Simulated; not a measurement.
# Collinear magnetic orders of EuMg

Aim: find out whether EuMg carries moments, and which collinear order costs least.

Main program and level: unnamed code; PBEsol with U = 6 eV on Eu f; plane-wave spin-polarised DFT, collinear, default PAW files, self-consistent single point.

## 1. The structure

It takes space group Pm-3m (No. 221, cubic). The conventional cell has a = 4.041 Å, b = 4.041 Å, c = 4.041 Å, α = 90.00°, β = 90.00°, γ = 90.00°. Eu has 8 Mg at 3.50 Å nearest. Nearest to Mg lie 8 Eu at 3.50 Å. Farther neighbours are not listed.

## 2. Run 1 (ferro +)

The density is converged from the given moments; the state reached depends on that start.

All moments start parallel, the simplest order.

input.yaml

```yaml
crystal:
  lattice:
    - [4.04133276, 0.0, 0.0]
    - [0.0, 4.04133276, 0.0]
    - [0.0, 0.0, 4.04133276]
  atoms:
    - { symbol: Eu, position: [0.5, 0.5, 0.5], spin: 7.0 }
    - { symbol: Mg, position: [0.0, 0.0, 0.0] }
magnetization:
  spin_polarized: true
kpoints:
  mp_grid: { grid: [8, 8, 8] }
hamiltonian:
  xc: pbesol
  hubbard: { sites: [{ species: Eu, l: f, u_eff: 6.0 }] }
scf:
  occupations: { method: fermi_dirac, width: 0.1 }
  lower_state_search: "off"
checkpoint:
  write: ground.run
  compress: false
  write_wavefunctions: false
  write_every: 100000
```

Started as:

```
dft run input.yaml --threads 2 --pin off --max-ram 5120MiB --backend cpu --events-out ev --progress --plain --runs-dir out
```

Numbers of over 12 decimals in the logs are rounded to 6 here.

The log of the run:

```text
Eu: projections on atomic orbitals take those of the free atom [Kr 4d10] 4f7 5s2 5p6 5d0 6s2, of charge +0.00 (hamiltonian.pseudopotentials.projection_atoms); the dataset's partial waves leave at most 1.0e-3 of an orbital's norm unspanned inside its sphere
Mg: projections on atomic orbitals take those of the free atom [He] 2s2 2p6 3s2, of charge +0.00 (hamiltonian.pseudopotentials.projection_atoms); the dataset's partial waves leave at most 2.0e-8 of an orbital's norm unspanned inside its sphere
Engine: dft, aarch64-unknown-linux-gnu
Pseudopotentials: kind: paw
Pseudopotential: Eu, paw, valence charge 17, recommended cutoff 420 eV (normal), Eu.paw
Pseudopotential: Mg, paw, valence charge 10, recommended cutoff 420 eV (normal), Mg.paw
Functional definition: PBEsol
  exchange = pbesol_x
  correlation = pbesol_c
Crystal: 2 atoms, lattice volume = 66.005 Å³
Basis set: ecut = 420 eV, 1309 PW (Γ)
Bands: 21, of which v1, the nominal top of the filled ones, is band 14 counted from 1 (13 counted from 0)
Symmetry: 48 space group operations
Space group: Pm-3m (ITA 221), of the structure as read, at distance tolerance 4.0e-5 Å
Magnetic group: BNS 221.92 (UNI 1594), of the structure as read, at distance tolerance 4.0e-5 Å
k-points: 35 of 512
Non-local potential: Eu, projectors of the file, l = 0: 3, l = 1: 2, l = 2: 2, l = 3: 3
Non-local potential: Mg, projectors of the file, l = 0: 3, l = 1: 2, l = 2: 1
PAW form: soft (Blöchl's): semilocal exchange-correlation on the pseudo side does not see the compensation charge
PAW frozen core: Eu, regenerated for the run's functional, and the local potential with it (the file was generated under x = pbe(κ = 0.804, μ = 0.219515), c = pbe(β = 0.066725))
PAW frozen core: Mg, regenerated for the run's functional, and the local potential with it (the file was generated under x = pbe(κ = 0.804, μ = 0.219515), c = pbe(β = 0.066725))
PAW one-centre angular grid: Eu, 590 points (default); XC on 64 Gauss nodes
PAW one-centre angular grid: Mg, 110 points (default); XC on 64 Gauss nodes
Initial density: superposition of atomic densities (chi_scale 0.1, normalization cell)
Starting moments: Σ|m| = 7 μB on 1 of 2 sites
Initial wavefunctions: pseudopotential atomic-orbital guess
Functional: x = pbesol(κ = 0.804, μ = 0.123457), c = pbesol(β = 0.046)
SCF iter   1: F=—  HF=-10574.939938 eV  |F-HF|=—  |Δ(HF+E_count)|=         —  Δρ=2.52e-1 (↑2.52e-1 ↓1.90e-1)  dr2=3.18e0  dr2_m=2.95e1  M=8.087 μB ∫|m|=8.087 μB  β_m=1.00  ethr=3.10e-3  ⟨swp⟩=5.3  Hψ=5935  notcnv=0
preconditioner: auto → Kerker (q_TF=auto, 2.351 Å⁻¹)  [metal: Δε(μ)=0.060 eV  Ē_g=6.610 eV  σ=0.100 eV  W_gap=0.15  n_scr=18 (ndim 8)  ℏωp=15.2 eV  f_vac=0.000  D(μ)=2.15/eV (n_scr^D=18)]
spin=Collinear: Kerker preconditioning applied to the charge; magnetization (m = ρ↑ − ρ↓) channel mixes plain (no charge-response kernel on spin).
SCF iter   2: F=—  HF=-10567.906332 eV  |F-HF|=—  |Δ(HF+E_count)|=    7.03e0  Δρ=4.43e-2 (↑4.43e-2 ↓1.82e-2)  dr2=8.11e-1  dr2_m=5.40e-1  M=7.840 μB ∫|m|=7.840 μB  β_m=1.00  ethr=3.10e-3  ⟨swp⟩=3.1  Hψ=3778  notcnv=0  defer=118
SCF iter   3: F=—  HF=-10571.378301 eV  |F-HF|=—  |Δ(HF+E_count)|=    3.47e0  Δρ=9.57e-3 (↑9.57e-3 ↓4.97e-3)  dr2=1.89e-1  dr2_m=8.44e-3  M=7.632 μB ∫|m|=7.632 μB  β_m=1.00  ethr=3.00e-3  ⟨swp⟩=3.4  Hψ=3696  notcnv=0  defer=111
SCF iter   4: F=—  HF=-10573.112247 eV  |F-HF|=—  |Δ(HF+E_count)|=    1.73e0  Δρ=1.12e-2 (↑1.12e-2 ↓2.21e-3)  dr2=5.93e-2  dr2_m=1.71e-2  M=7.487 μB ∫|m|=7.487 μB  β_m=0.30  ethr=7.00e-4  ⟨swp⟩=3.8  Hψ=3864  notcnv=0  defer=113
SCF iter   5: F=—  HF=-10575.139269 eV  |F-HF|=—  |Δ(HF+E_count)|=    2.03e0  Δρ=4.22e-3 (↑1.47e-3 ↓4.22e-3)  dr2=3.93e-3  dr2_m=3.98e-3  M=7.472 μB ∫|m|=7.472 μB  β_m=1.00  ethr=2.20e-4  ⟨swp⟩=2.6  Hψ=2648  notcnv=0  defer=111
SCF iter   6: F=—  HF=-10575.857803 eV  |F-HF|=—  |Δ(HF+E_count)|=   7.19e-1  Δρ=2.63e-3 (↑2.63e-3 ↓1.96e-3)  dr2=6.92e-4  dr2_m=2.59e-3  M=7.418 μB ∫|m|=7.418 μB  β_m=0.30  ethr=1.46e-5  ⟨swp⟩=3.1  Hψ=2859  notcnv=0  defer=113
SCF iter   7: F=—  HF=-10576.203888 eV  |F-HF|=—  |Δ(HF+E_count)|=   3.46e-1  Δρ=3.02e-3 (↑3.02e-3 ↓1.96e-3)  dr2=1.08e-3  dr2_m=3.68e-3  M=7.406 μB ∫|m|=7.406 μB  β_m=0.30  ethr=2.56e-6  ⟨swp⟩=2.6  Hψ=3211  notcnv=0  defer=112
Mixer restart at iter 7: flushing history
spin-set hold released at iteration 7 (site moments contracting): the magnetisation degrees of freedom join the quasi-Newton model from the next iteration; the mixer history was flushed
SCF iter   8: F=—  HF=-10576.337087 eV  |F-HF|=—  |Δ(HF+E_count)|=   1.33e-1  Δρ=1.97e-3 (↑1.59e-3 ↓1.97e-3)  dr2=9.13e-5  dr2_m=1.90e-3  M=7.402 μB ∫|m|=7.402 μB  β_m=0.65  ethr=2.56e-6  ⟨swp⟩=2.1  Hψ=2109  notcnv=0  defer=112
SCF iter   9: F=—  HF=-10576.471964 eV  |F-HF|=—  |Δ(HF+E_count)|=   1.35e-1  Δρ=3.41e-3 (↑3.41e-3 ↓5.16e-4)  dr2=4.39e-3  dr2_m=2.30e-3  M=7.376 μB ∫|m|=7.376 μB  β_m=0.51  ethr=3.38e-7  ⟨swp⟩=3.7  Hψ=3748  notcnv=0  defer=113
SCF iter  10: F=—  HF=-10576.469114 eV  |F-HF|=—  |Δ(HF+E_count)|=   2.85e-3  Δρ=6.86e-4 (↑6.86e-4 ↓5.70e-4)  dr2=8.88e-6  dr2_m=2.38e-4  M=7.381 μB ∫|m|=7.381 μB  β_m=0.76  ethr=3.38e-7  ⟨swp⟩=2.9  Hψ=2841  notcnv=0  defer=114
SCF iter  11: F=—  HF=-10576.469286 eV  |F-HF|=—  |Δ(HF+E_count)|=   1.72e-4  Δρ=2.05e-4 (↑2.05e-4 ↓1.33e-4)  dr2=3.54e-6  dr2_m=1.69e-5  M=7.377 μB ∫|m|=7.377 μB  β_m=0.88  ethr=3.29e-8  ⟨swp⟩=2.1  Hψ=2213  notcnv=0  defer=114
SCF iter  12: F=—  HF=-10576.469298 eV  |F-HF|=—  |Δ(HF+E_count)|=   1.16e-5  Δρ=1.64e-5 (↑1.53e-5 ↓1.64e-5)  dr2=1.28e-7  dr2_m=1.25e-7  M=7.375 μB ∫|m|=7.375 μB  β_m=0.94  ethr=1.31e-8  ⟨swp⟩=2.0  Hψ=2076  notcnv=0  defer=114
SCF iter  13: F=-10576.469299 eV  HF=-10576.469299 eV  |F-HF|=4.10e-8  |Δ(HF+E_count)|=   8.71e-7  Δρ=4.83e-6 (↑4.63e-6 ↓4.83e-6)  dr2=1.68e-8  dr2_m=1.00e-8  M=7.374 μB ∫|m|=7.374 μB  ethr=3.70e-10  ⟨swp⟩=8.6  Hψ=6665  notcnv=0
SCF 1 converged in 13 iterations: F = -10576.469299 eV  dr2 = 1.68e-8
  greatest PAW one-centre occupation: 1.001 electrons in one spin orbital (limit 2), on the Eu atom at site 0 (counted from 0), in its partial waves of l = 0
SCF converged after 13 iterations
Magnetization: 7.3737 μB (17.1869 up, 9.8131 down)
Absolute magnetization: 7.3740 μB (∫|ρ↑−ρ↓|, with the PAW one-centre terms)
Spin contamination: 0.0117 ħ² per cell (⟨S²⟩ above its minimum at these occupations)
Per-site moments (μB) at R_I (Å): [(7.024369, 1.443707), (0.065262, 1.443707)]
Free energy (F): -10576.469299 eV
Harris-Foulkes:  -10576.469299 eV  (|F-HF|=4.10e-8)
Internal energy: -10576.411168 eV  (E = F + TS)
E sigma→0 (E₀):  -10576.440233 eV
Entropy (-TS):   -0.058131 eV (-29.065 meV/atom)
Fermi energy:    7.466900 eV
--- Per-component energies (eV) ---
  E_band       = -418.171541
  E_kinetic    = 423.674531
  E_local      = -3800.214085  (includes V_loc(G=0)·N_el)
  E_nonlocal   = 580.026473
  E_hartree    = 1446.044122
  E_xc         = -201.634947
  E_vxc        = -235.678980  (∫ρ·V_xc dr)
  E_hubbard    = 0.074539  (on-site DFT+U / exact-exchange correction)
  E_vhub       = -20.795575  (the Hubbard potential's part of the band-sum identity)
  E_paw        = -6572.965601  (= ΣΔE_a)
  E_vpaw       = -257.270687  (= ΣTr[D̂ρ^β])
  E_aug_tail   = -0.000001  (compensation charges beyond the density's cutoff)
  E_ewald      = -2452.061893
  E_core_change = 0.645693  (= ΣΔE_core)
  E_smearing   = -0.058131  (= −TS)
  E_closure    = -0.000000  (closes the sum)
  Σ components = -10576.469299   (vs F -10576.469299, Δ=0.00e0)
Occupation matrices written to <dir>
```

It took 5.7 s on 2 threads of Arm Neoverse V1, shared host; peak memory 0.38 GiB.

Reading the cycles: dr2 is the Hartree energy of the density residual (eV), the measure of convergence; HF is the Harris–Foulkes estimate of the energy, which meets the free energy F at convergence.

Site moment by atom:

```csv
atom,site moment (μB)
Eu1,7.02
Mg2,0.07
```

The run ends ferromagnetic, with moments up to 7.02 μB.

## 3. Start 2: antiferro q=(1/2,1/2,1/2) +−

Wavevectors q are in fractions of the reciprocal vectors of the first cell as typed.

Opposed moments come next; the k mesh has the same density, so that energies compare.

The cell is doubled to 4 atoms to hold this order.

input.yaml, the sections that differ from step 2:

```yaml
crystal:
  lattice:
    - [8.08266552, 0.0, 0.0]
    - [4.04133276, 4.04133276, 0.0]
    - [4.04133276, 0.0, 4.04133276]
  atoms:
    - { symbol: Eu, position: [0.75, 0.5, 0.5], spin: 7.0 }
    - { symbol: Eu, position: [0.25, 0.5, 0.5], spin: -7.0 }
    - { symbol: Mg, position: [0.0, 0.0, 0.0] }
    - { symbol: Mg, position: [0.5, 0.0, 0.0] }
kpoints:
  mp_grid: { grid: [4, 8, 8] }
output:
  write_density: true
  write_potential: true
  elf: true
  volumetric_format: npy
# magnetization, hamiltonian, scf, checkpoint: as in step 2
```

The log of the run:

```text
[...]
Crystal: 4 atoms, lattice volume = 132.009 Å³
Basis set: ecut = 420 eV, 2637 PW (Γ)
Bands: 41, of which v1, the nominal top of the filled ones, is band 27 counted from 1 (26 counted from 0)
Symmetry: 48 space group operations
[...]
k-points: 19 of 256
[...]
Starting moments: Σ|m| = 14 μB on 2 of 4 sites
Starting magnetic order: antiferromagnet; a translation exchanges its spin sublattices: spin-degenerate at every k-point
[...]
SCF iter   1: F=—  HF=-21149.807571 eV  |F-HF|=—  |Δ(HF+E_count)|=         —  Δρ=2.24e-1 (↑2.24e-1 ↓2.24e-1)  dr2=6.09e0  dr2_m=5.92e1  M=0.000 μB ∫|m|=14.935 μB  β_m=1.00  ethr=3.10e-3  ⟨swp⟩=5.9  Hψ=2981  notcnv=0  defer=1
[...]
SCF iter  15: F=-21152.913843 eV  HF=-21152.913843 eV  |F-HF|=1.10e-7  |Δ(HF+E_count)|=   7.38e-7  Δρ=8.62e-6 (↑8.62e-6 ↓8.62e-6)  dr2=6.45e-9  dr2_m=8.87e-8  M=0.000 μB ∫|m|=14.281 μB  ethr=1.78e-10  ⟨swp⟩=3.1  Hψ=1343  notcnv=0
SCF 1 converged in 15 iterations: F = -21152.913843 eV  dr2 = 6.45e-9
[...]
SCF converged after 15 iterations
Magnetization: 0.0000 μB (27.0000 up, 27.0000 down)
Absolute magnetization: 14.2805 μB (∫|ρ↑−ρ↓|, with the PAW one-centre terms)
[...]
Per-site moments (μB) at R_I (Å): [(6.984810, 1.443707), (-6.984810, 1.443707), (-5.81710573316037e-16, 1.443707), (5.81710573316037e-16, 1.443707)]
Free energy (F): -21152.913843 eV
[...]
Internal energy: -21152.806443 eV  (E = F + TS)
E sigma→0 (E₀):  -21152.860143 eV
Entropy (-TS):   -0.107400 eV (-26.850 meV/atom)
Fermi energy:    7.471179 eV
[...]
--- Band table (eV; the first three rows and the last of 38) ---
  k-point 0 ↑: bands = [... 23 lower, 5.0601, 6.6686, 6.6686, 6.6686, 7.9579, 7.9579, 8.5723, 11.1504, ... 10 higher]
  k-point 1 ↑: bands = [... 23 lower, 5.0544, 6.2855, 6.8009, 6.8009, 7.8552, 8.0572, 9.2061, 10.1963, ... 10 higher]
  k-point 2 ↑: bands = [... 23 lower, 5.0408, 5.7200, 7.1514, 7.1514, 7.2630, 8.3255, 8.8660, 10.1180, ... 10 higher]
  k-point 18 ↓: bands = [... 23 lower, 5.0376, 5.0615, 7.6978, 7.6978, 7.9259, 7.9259, 8.4006, 8.9304, ... 10 higher]
Occupation matrices written to <dir>
```

Run time: 7.7 s. Hardware: 2 threads; peak memory 0.56 GiB; 15 s of CPU time.

Site moment by atom:

```csv
atom,site moment (μB)
Eu1,6.98
Eu2,-6.98
Mg3,0.00
Mg4,0.00
```

The run ends antiferromagnetic, with moments up to 6.98 μB, 6.19 meV an atom above the first run in free energy.

## 4. Order 3, typed as antiferro q=(0,1/2,1/2) +−

A self-consistent run from these starting moments shows which magnetic state they lead to.

The cell is doubled to 4 atoms to hold this order.

This run holds the same structure in another cell (a 8.083 → 4.041 Å, b 5.715 → 8.083 Å, α 60.0 → 45.0°, β 45.0 → 90.0°, γ 45.0 → 90.0°).

input.yaml, the sections that differ from step 3:

```yaml
crystal:
  lattice:
    - [4.04133276, 0.0, 0.0]
    - [0.0, 8.08266552, 0.0]
    - [0.0, 4.04133276, 4.04133276]
  atoms:
    - { symbol: Eu, position: [0.5, 0.0, 0.5], spin: 7.0 }
    - { symbol: Eu, position: [0.5, 0.5, 0.5], spin: -7.0 }
    - { symbol: Mg, position: [0.0, 0.0, 0.0] }
    - { symbol: Mg, position: [0.0, 0.5, 0.0] }
kpoints:
  mp_grid: { grid: [8, 4, 8] }
# magnetization, hamiltonian, scf, checkpoint: as in step 3
# output: removed
```

The log of the run:

```text
[...]
Crystal: 4 atoms, lattice volume = 132.009 Å³
Basis set: ecut = 420 eV, 2617 PW (Γ)
Bands: 41, of which v1, the nominal top of the filled ones, is band 27 counted from 1 (26 counted from 0)
Symmetry: 16 space group operations
[...]
k-points: 45 of 256
[...]
Starting moments: Σ|m| = 14 μB on 2 of 4 sites
[...]
Per-site moments (μB) at R_I (Å): [(7.045316, 1.443707), (-7.045316, 1.443707), (-1.944364534332628e-16, 1.443707), (1.944364534332628e-16, 1.443707)]
Free energy (F): -21152.966571 eV
[...]
Internal energy: -21152.862810 eV  (E = F + TS)
E sigma→0 (E₀):  -21152.914690 eV
Entropy (-TS):   -0.103761 eV (-25.940 meV/atom)
Fermi energy:    7.447468 eV
[...]
Occupation matrices written to <dir>
[key lines of the parts left out:]
SCF converged after 13 iterations
Magnetization: 0.0000 μB (27.0000 up, 27.0000 down)
```

Elapsed: 14 s, on 2 threads; peak memory 0.69 GiB.

Site moment by atom:

```csv
atom,site moment (μB)
Eu1,7.05
Eu2,-7.05
Mg3,0.00
Mg4,0.00
```

The run ends antiferromagnetic, with moments up to 7.05 μB, 6.99 meV an atom below the first run in free energy.

## 5. Start 4: antiferro q=(0,0,1/2) +−

The cell is doubled to 4 atoms to hold this order.

This run holds the same structure in another cell (b 8.083 → 4.041 Å, c 5.715 → 8.083 Å, α 45.0 → 90.0°).

input.yaml, the sections that differ from step 4:

```yaml
crystal:
  lattice:
    - [4.04133276, 0.0, 0.0]
    - [0.0, 4.04133276, 0.0]
    - [0.0, 0.0, 8.08266552]
  atoms:
    - { symbol: Eu, position: [0.5, 0.5, 0.25], spin: 7.0 }
    - { symbol: Eu, position: [0.5, 0.5, 0.75], spin: -7.0 }
    - { symbol: Mg, position: [0.0, 0.0, 0.0] }
    - { symbol: Mg, position: [0.0, 0.0, 0.5] }
kpoints:
  mp_grid: { grid: [8, 8, 4] }
# magnetization, hamiltonian, scf, checkpoint: as in step 4
```

The log of the run:

```text
[...]
Crystal: 4 atoms, lattice volume = 132.009 Å³
Basis set: ecut = 420 eV, 2587 PW (Γ)
Bands: 41, of which v1, the nominal top of the filled ones, is band 27 counted from 1 (26 counted from 0)
Symmetry: 16 space group operations
[...]
k-points: 45 of 256
[...]
Starting moments: Σ|m| = 14 μB on 2 of 4 sites
[...]
Per-site moments (μB) at R_I (Å): [(7.012941, 1.443707), (-7.012941, 1.443707), (-8.22324644073837e-17, 1.443707), (9.616424164885527e-17, 1.443707)]
Free energy (F): -21152.934021 eV
[...]
Internal energy: -21152.827020 eV  (E = F + TS)
E sigma→0 (E₀):  -21152.880520 eV
Entropy (-TS):   -0.107001 eV (-26.750 meV/atom)
Fermi energy:    7.470124 eV
[...]
Occupation matrices written to <dir>
[key lines of the parts left out:]
SCF converged after 13 iterations
Magnetization: 0.0000 μB (27.0000 up, 27.0000 down)
```

Run time: 13 s. Hardware: 2 threads; peak memory 0.68 GiB; 26 s of CPU time.

The run ends antiferromagnetic, with moments up to 7.01 μB, 1.14 meV an atom above the first run in free energy.

## 6. The states side by side

Lowest of the starts tried; no proof of the ground state. Ranking, by row:

```csv
typed order,final state,order kept,energy over the lowest (meV an atom),energy (meV a magnetic atom),largest moment (μB),net moment (μB a cell),atoms
"antiferro q=(0,1/2,1/2) +-",antiferromagnetic,yes,0,0,7.045,0,4
ferro +,ferromagnetic,yes,6.993,13.99,7.024,7.374,2
"antiferro q=(0,0,1/2) +-",antiferromagnetic,yes,8.137,16.27,7.013,0,4
"antiferro q=(1/2,1/2,1/2) +-",antiferromagnetic,yes,13.18,26.36,6.985,0,4
```

## 7. Check by the couplings

Couplings from a run on the lowest state (constrained moments), for some of the shells:

```csv
pair,distance (Å),mean J (meV),range within the shell (meV)
Eu–Eu,4.04,-0.212,0.054
Eu–Eu,5.72,-0.566,0.071
Eu–Eu,7.00,0.839,0
Eu–Eu,8.08,0.306,0.055
Eu–Eu,9.04,-0.0424,0.011
```

With E = −Σ J e·e over ordered pairs, summed pair by pair out to 9.90 Å, the orders cost (meV a magnetic atom):

```csv
typed order,self-consistent,from the couplings
"antiferro q=(0,1/2,1/2) +-",0.0,0.0
ferro +,14.0,15.4
"antiferro q=(0,0,1/2) +-",16.3,14.2
"antiferro q=(1/2,1/2,1/2) +-",26.4,24.2
```

## 8. Results

```yaml
lowest_state_found: antiferromagnetic (typed antiferro q=(0,1/2,1/2) +−)
largest_site_moment_in_that_state: 7.05 μB
net_moment_a_cell_in_that_state: 0 μB
next_state: ferromagnetic, 14.0 meV a magnetic atom higher
```

In words: Of the runs that finished, the antiferromagnetic state from the start «antiferro q=(0,1/2,1/2) +−» lies lowest, with moments up to 7.05 μB, 14 meV a magnetic atom below the next, a ferromagnetic state. The moments on Eu change by no more than 1 % between the orders, so they keep their size. A coupling run on the lowest state with moments reads a negative rotation (-0.30 meV a cell at q = (-0.50, 0.00, -0.50) of its cell, a point of a coarse mesh), so another order, collinear or not, may lie lower; for orders in the ranking the self-consistent energies outweigh this reading. The couplings rank the orders otherwise than the self-consistent runs; why was not tested. These are free energies at a smearing of 0.1 eV.

**Limits.** Only free energies at a smearing of 0.1 eV are compared; with states at the Fermi level the differences shift at zero width. Only the starts of this study were tried; further patterns, canted and longer-period orders are not in the ranking. The cell is a computed entry of a database, at its computed volume; whether it is the phase that this substance takes at low temperature was not checked, so the results belong to this structure alone. The program's own search for lower states was off in the run that this rests on. The 4f shell is half filled, so it carries no orbital moment to first order.

[Logs and program files are shortened in this print: banners, set-up blocks, solver, clock and traceback lines can be left out without a mark of their own.]

[Logs are printed without paths, hosts, clocks, repeated set-up lines and the standing remarks that a program may print on its own settings, such as how far it seeks lower states.]

[Hosts, paths, dates, database ids (printed as entryN), source tags and the programs' standing remarks are cut or masked in the printed files.]

[Where a cell is said to come from a database of computed structures, the database is the Materials Project.]
